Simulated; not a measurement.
# Effective band structure of K3MoF6, part 2 of 3

How much of the parent's band structure survives the superstructure in K3MoF6?

DFT, r2SCAN, plane-wave PAW, default files, scalar-relativistic.

So far: The starting structure; Unfolding onto the small cell.

### 2. Unfolding onto the small cell (continued)

The electronic bands at the labelled points (eV, zero at the valence-band maximum; # counts the bands kept):

```
    point  up #19  up #20  up #21  up #22  down #19  down #20  down #21  down #22
        Γ   -0.14   -0.14   -0.14    2.32      2.47      3.06      3.06      3.06
  halfway   -0.14   -0.06   -0.06    3.04      3.09      3.15      3.15      3.20
        X   -0.13    0.00    0.00    3.77      3.11      3.22      3.22      4.50
  halfway   -0.12   -0.01    0.00    3.80      3.12      3.22      3.22      4.56
        U   -0.09   -0.02   -0.01    3.87      3.15      3.21      3.21      4.64
jump to K   -0.09   -0.02   -0.01    3.87      3.15      3.21      3.21      4.64
  halfway   -0.09   -0.08   -0.07    3.14      3.13      3.13      3.15      3.29
        Γ   -0.14   -0.14   -0.14    2.32      2.47      3.06      3.06      3.06
  halfway   -0.10   -0.09   -0.09    2.89      3.03      3.12      3.12      3.12
        L   -0.07   -0.05   -0.05    4.17      3.17      3.17      3.17      4.36
  halfway   -0.06   -0.06   -0.03    3.99      3.17      3.17      3.20      4.55
        W   -0.06   -0.06    0.00    3.86      3.17      3.17      3.22      4.66
  halfway   -0.11   -0.02    0.00    3.82      3.13      3.21      3.22      4.59
        X   -0.13    0.00    0.00    3.77      3.11      3.22      3.22      4.50
```

Of the projections kept (Mo s, Mo d, K s, F s, F p, not projected), the largest for each band there; the rest of the weight can lie on other orbitals:

```
point     up #19     up #20     up #21     up #22   down #19   down #20   down #21   down #22
    Γ  Mo d 0.77  Mo d 0.77  Mo d 0.77   K s 0.75   K s 0.77  Mo d 0.83  Mo d 0.83  Mo d 0.83
    X  Mo d 0.79  Mo d 0.78  Mo d 0.78  Mo d 0.66  Mo d 0.86  Mo d 0.88  Mo d 0.88   K s 0.81
    U  Mo d 0.78  Mo d 0.78  Mo d 0.78  Mo d 0.67  Mo d 0.86  Mo d 0.88  Mo d 0.88  Mo d 0.52
    K  Mo d 0.78  Mo d 0.78  Mo d 0.78  Mo d 0.67  Mo d 0.86  Mo d 0.88  Mo d 0.88  Mo d 0.52
    Γ  Mo d 0.77  Mo d 0.77  Mo d 0.77   K s 0.75   K s 0.77  Mo d 0.83  Mo d 0.83  Mo d 0.83
    L  Mo d 0.78  Mo d 0.78  Mo d 0.78   K s 0.64  Mo d 0.87  Mo d 0.86  Mo d 0.86   K s 0.68
```

Peaks of A(k,E) at the labelled points: for each region the eleven nearest the zero at most, each over 6 % of that point's highest, and the highest may be left out; weight and spread sum the levels within three half widths or 0.3 eV, so near peaks share levels. Peaks of the spectral function, the first 40 of 44 rows:

```
point  weight on  E (eV)  A (1/eV)  weight near the peak  rms spread of levels (eV)
    Γ      total   -5.73      13.8                 4.603                      0.052
    Γ      total   -5.67     13.86                 4.603                      0.052
    Γ      total   -5.21     15.89                  9.63                      0.096
    Γ      total   -5.05     23.29                 10.04                      0.111
    Γ      total   -0.13     5.981                 1.497                          0
    Γ      total    2.33     4.876                 1.954                      0.076
    Γ      total    2.47     4.947                 1.954                      0.076
    Γ      total    3.07      7.08                 1.735                          0
    Γ      total    4.03     5.088                 1.239                          0
    Γ      total    4.85     6.159                 1.504                          0
    Γ      total    5.65     8.315                 3.517                      0.107
    X      total   -5.93     6.124                 4.823                      0.115
    X      total   -5.67     11.64                 4.823                      0.115
    X      total   -5.09     18.87                 9.092                      0.124
    X      total   -0.01     4.509                 1.499                      0.063
    X      total    3.21     4.911                 1.556                      0.052
    X      total    3.77     2.516                 0.537                          0
    X      total    4.17     3.066                 1.538                      0.129
    X      total    4.49     8.495                 2.553                      0.042
    X      total    5.19      4.98                 1.295                      0.027
    X      total    5.59     3.488                 0.787                      0.015
    X      total    6.13     7.875                 2.195                      0.058
    M      total   -5.67     7.104                 3.177                      0.131
    M      total   -5.17     15.32                 7.043                      0.117
    M      total   -4.83     6.635                  4.86                      0.157
    M      total   -4.69     5.375                 2.697                       0.12
    M      total   -0.01       4.5                 1.501                      0.063
    M      total    3.21     4.702                 1.444                       0.05
    M      total    3.77     2.092                 0.463                          0
    M      total    4.15      1.98                 0.462                      0.066
    M      total    4.51     1.936                 0.447                      0.024
    M      total    5.19     2.965                 0.705                      0.027
    M      total    5.59     8.223                 2.213                      0.026
    R      total   -5.73     4.607                 1.397                      0.052
    R      total   -5.67     4.676                 1.397                      0.052
    R      total   -5.01     8.367                 4.965                      0.145
    R      total   -4.79     13.91                 6.765                      0.135
    R      total   -4.67     13.42                 5.191                      0.072
    R      total   -0.13     5.997                 1.503                          0
    R      total    3.07     5.083                 1.265                          0
```

Edge weights, by row:

```
state (among the solved points)  E (eV)   k1   k2   k3  weight
                    valence top       0    0  0.5    0   0.501
                    valence top       0  0.5    0  0.5   0.499
              conduction bottom   2.322    0    0    0   0.974
              conduction bottom   2.322  0.5  0.5  0.5   0.026
```

The DOS has structure finer than the step of the table below, so its rows give means over 2 eV, whole bins alone (the curve runs from -26.9 to 6.34 eV). Peaks (eV: height): total -24.9: 30, -14.9: 99.1, -13.2: 60, -5.2: 34.9; F 2p -6.6: 17.4, -5.8: 23.8, -5.2: 34.0, -4.9: 21.5; Mo 4d -0.1: 19.8, 3.1: 18.3, 4.1: 5.99, 5.1: 4.47; K 4p* 6.2: 7.17; K 4s 4.8: 1.65, 5.1: 2.19, 5.5: 1.40, 6.1: 2.57.

* holds the states left over by the projection beside any projected weight of its own, shared among the starred shells. DOS against E, zero at the valence-band maximum; means over each step; 7 of 9 lines; values in states/eV/cell:

```
E (eV)   total     F 2p    Mo 4d    K 4p*     K 4s   Mo 5p*    Mo 5s
   -24    2.41  0.00113   1.9e-4        0   0.0476   0.0427   3.4e-4
   -22       0        0        0        0        0        0        0
   -20       0        0        0        0        0        0        0
   -18       0        0        0        0        0        0        0
   -16   0.329  0.00129   4.5e-4        0   3.6e-4        0   9.4e-5
   -14    8.67    0.119  0.00548        0   0.0171   6.4e-4  0.00294
   -12       0        0        0        0        0        0        0
   -10       0        0        0        0        0        0        0
    -8  0.0601   0.0474  0.00993   4.5e-4  0.00139   8.5e-5   1.6e-4
    -6    15.1     13.8    0.796    0.198    0.105   0.0576   0.0611
    -4    2.86     2.84   3.9e-4   0.0145  0.00143  0.00398   1.6e-5
    -2       0        0        0        0        0        0        0
     0    1.50    0.284     1.17   0.0261   0.0126  0.00854   4.1e-5
     2   0.107  0.00333   0.0133  0.00227   0.0684   6.8e-4  0.00758
     4    4.01    0.432     2.25    0.132    0.917   0.0404   0.0938
```

Sums over each group's atoms; a table of it gives point samples, which can step over narrow peaks. The DOS of the group by E, zero at the valence-band maximum; 7 of 8 lines; values in states/eV:

```
E (eV)  F5: F 2p  Mo1: Mo 4d  K2: K 4s  Mo1: Mo 5s  F5: F 2s  K4: K 4s  K2: K 3p
    -8         0           0         0           0         0         0         0
    -6      10.1       0.838    0.0591     0.00272   0.00921   0.00310         0
    -4         0           0         0           0         0         0         0
    -2         0           0         0           0         0         0         0
     0      2.44       10.00    0.0900      3.8e-4   0.00142   0.00524         0
     2         0           0         0           0         0         0         0
     4     0.300        1.11     0.540      0.0782     0.157     0.197         0
     6     0.187       0.210     0.491       0.636    0.0579     0.506         0
```

Simulated valence spectra by photon energy, shown to 13 eV, since a deeper line would dwarf them at some energies; the 100 % can be that line's tail at the edge; this run's widths, added to any smearing of the DOS itself: Gaussian 0.1 eV, Lorentzian 0.2 eV plus 0.03 an eV of depth. The intensity by binding energy, zero at the valence-band maximum; values in % of the maximum within 13 eV:

```
binding energy (eV)  21.2 eV  60 eV  1486.7 eV  9251.7 eV
                 -1     1.15  0.395       1.48       1.51
                  0     63.8   11.2       80.8       73.1
                  1     1.68  0.693       2.01       2.00
                  2     1.12  0.867       1.11       1.16
                  3     1.84   1.68       1.43       1.36
                  4     5.81   5.64       3.53       2.62
                  5     87.6   87.7       44.8       25.1
                  6     58.3   52.1       36.7       27.5
                  7     29.7   22.4       24.1       23.6
                  8     3.07   2.57       3.09       3.39
                  9     1.22   1.10       2.09       2.67
                 10    0.674  0.686       2.35       3.23
                 11    0.430  0.567       3.65       5.08
                 12        -  0.773       8.78       12.0
```

Maxima picked by a test of local sharpness, so broad peaks and shoulders can be missing; peaks within 0.45 eV of a curve's cut are left out. Valence peaks, by row:

```
photon energy (eV)  binding energy (eV)  height (% of the maximum within 13 eV)  main shell  its share (%)
              21.2                6.538                                   67.55        F 2p          73.34
              21.2                5.788                                   65.39        F 2p          94.48
              21.2                5.188                                     100        F 2p          98.98
              21.2              0.03812                                   79.04       Mo 4d          90.67
                60                25.09                                   11.15        F 2s          97.59
                60                14.89                                   10.05        K 3p          96.61
                60                13.19                                     6.7        K 3p          79.79
                60                6.538                                   51.77        F 2p          96.53
                60                5.788                                   62.73        F 2p          99.35
                60                5.188                                     100        F 2p          99.85
                60              0.03812                                   13.81        F 2p          53.72
              1487                25.09                                   189.4        F 2s          97.99
              1487                14.89                                   188.5        K 3p          99.45
              1487                13.19                                   104.9        K 3p          98.41
              1487                6.588                                   52.63       Mo 4d          46.45
              1487                5.838                                   37.13        F 2p          80.14
              1487                5.188                                   51.42        F 2p          95.23
              1487              0.03812                                     100       Mo 4d           95.9
              9252                25.09                                   557.9        F 2s          98.16
              9252                14.89                                   250.5        K 3p           98.9
              9252                13.19                                   139.7        K 3p          97.66
              9252                6.588                                   51.77       Mo 4d          42.85
              9252                5.188                                   29.58        F 2p          82.59
              9252              0.03812                                   90.44       Mo 4d          96.22
```

Shapes are the site's partial DOS without matrix elements, which overweights lines from ligand s bands. Table of intensity by emission energy less the core level's binding energy, zero at the valence-band maximum; read off at these points; values in % of the unpolarised maximum:

```
emission energy less the core level's binding energy (eV)  Mo L-beta2     F K
                                                    -26.0        5.65  0.0334
                                                    -25.0        7.67  0.0504
                                                    -24.0        4.39  0.0367
                                                    -23.0        2.29  0.0377
                                                    -22.0        1.46  0.0419
                                                    -21.0        1.12  0.0474
                                                    -20.0       0.974  0.0546
                                                    -19.0       0.936  0.0637
                                                    -18.0       0.969  0.0759
                                                    -17.0        1.07  0.0934
                                                    -16.0        1.28   0.125
                                                    -15.0        1.61   0.280
                                                    -14.0        1.82   0.318
                                                    -13.0        2.17    1.04
                                                    -12.0        2.69   0.344
                                                    -11.0        3.68   0.410
                                                    -10.0        5.59   0.613
                                                     -9.0        9.80    1.08
                                                     -8.0        21.3    2.63
                                                     -7.0        51.1    22.9
                                                     -6.6        59.2    49.2
                                                     -6.0        49.4    53.7
                                                     -5.2        26.3    98.3
                                                     -5.0        22.6    89.7
                                                     -4.0        13.5    6.04
                                                     -3.0        13.1    1.76
                                                     -2.0        20.4   0.880
                                                     -1.0        49.6   0.624
                                                      0.0        99.3    5.66
                                                      1.0        42.6   0.332
```

Window up to 6.3 eV. Shell moments, by row:

```
element  shell  occupied states an atom  centre of occupied part (eV)  rms width of occupied part (eV)  centre up to the window's top (eV)  rms width up to the window's top (eV)
     Mo     5s                   0.3098                        -17.68                            9.153                             -0.9239                                  11.32
     Mo    5p*                   0.2428                        -13.33                            9.923                               2.866                                  8.114
     Mo     4d                    4.215                        -4.079                            6.187                               0.504                                  5.724
      K     4s                   0.1578                        -14.26                            9.577                               2.928                                  6.725
      K     3p                    5.901                        -14.36                           0.8911                              -14.36                                 0.8911
      K    4p*                   0.1592                        -5.176                            1.886                               4.712                                  3.572
      F     2s                    1.892                        -24.89                             1.84                              -23.75                                  5.956
      F     2p                    5.703                        -5.598                            1.198                              -5.231                                  2.228
```

Spin density in the ac plane of the conventional cell at fractional y = 0.000, with atoms of Mo and K and F within 0.2 Å of it.

Ten even steps from '_' (-0.02 e/Å³) to '@' (0.65 e/Å³), each cell a mean:
```
%%%%::____....________________________..____..++@@
::##--______________________________________..++++
__....________________________________________....
__________________________________________________
__________________________________________________
....____________________________________________..
______________________......______________________
__________________________________________________
__________________________________________________
____________________::--__::--..__________________
____________________==@@++%%##..____..____________
____________..______..**@@%%::______..____________
____________....____::%%%%@@++..____..____________
__________________..--##::++++..__________________
____________________....__....____________________
__________________________________________________
__________________________________________________
______________________......______________________
....____________________________________________..
__________________________________________________
__________________________________________________
__--::______________________________________..--::
++@@--________________________________..____..##%%
@@**..______..________________________..______--%%
```
Columns run along a (9.0 Å), rows up along c (9.0 Å), edges of the conventional cell, whose origin can differ from the input's. Atoms in or near the plane, at fractional coordinates: Mo at (0.00, 0.00), Mo at (0.50, 0.50), K at (0.50, 0.00), K at (0.00, 0.50), F at (0.77, 0.00), F at (0.27, 0.50), F at (0.23, 0.00), F at (0.73, 0.50), F at (0.50, 0.27), F at (0.00, 0.77), F at (0.00, 0.23), F at (0.50, 0.73).

The run (SCF, states at listed k-points, bands and DOS, r2SCAN, spin-polarised, K3MoF6, 10 atoms, k-mesh 6×6×6, cutoff 500 eV, dense mesh 8×8×8) took 88 s on 4 threads of AMD EPYC 7R13 (Zen 3), shared host.

(Continued in part 3 of 3.)

[Logs are printed without paths, hosts, clocks, repeated set-up lines and the standing remarks that a program may print on its own settings, such as how far it seeks lower states.]

[Hosts, paths, dates, database ids (printed as entryN), source tags and the programs' standing remarks are cut or masked in the printed files.]

[Maps of the electrostatic potential energy from the program leave out the sawtooth potential of an applied field or a dipole correction, so their vacuum need not be flat; work functions include it.]
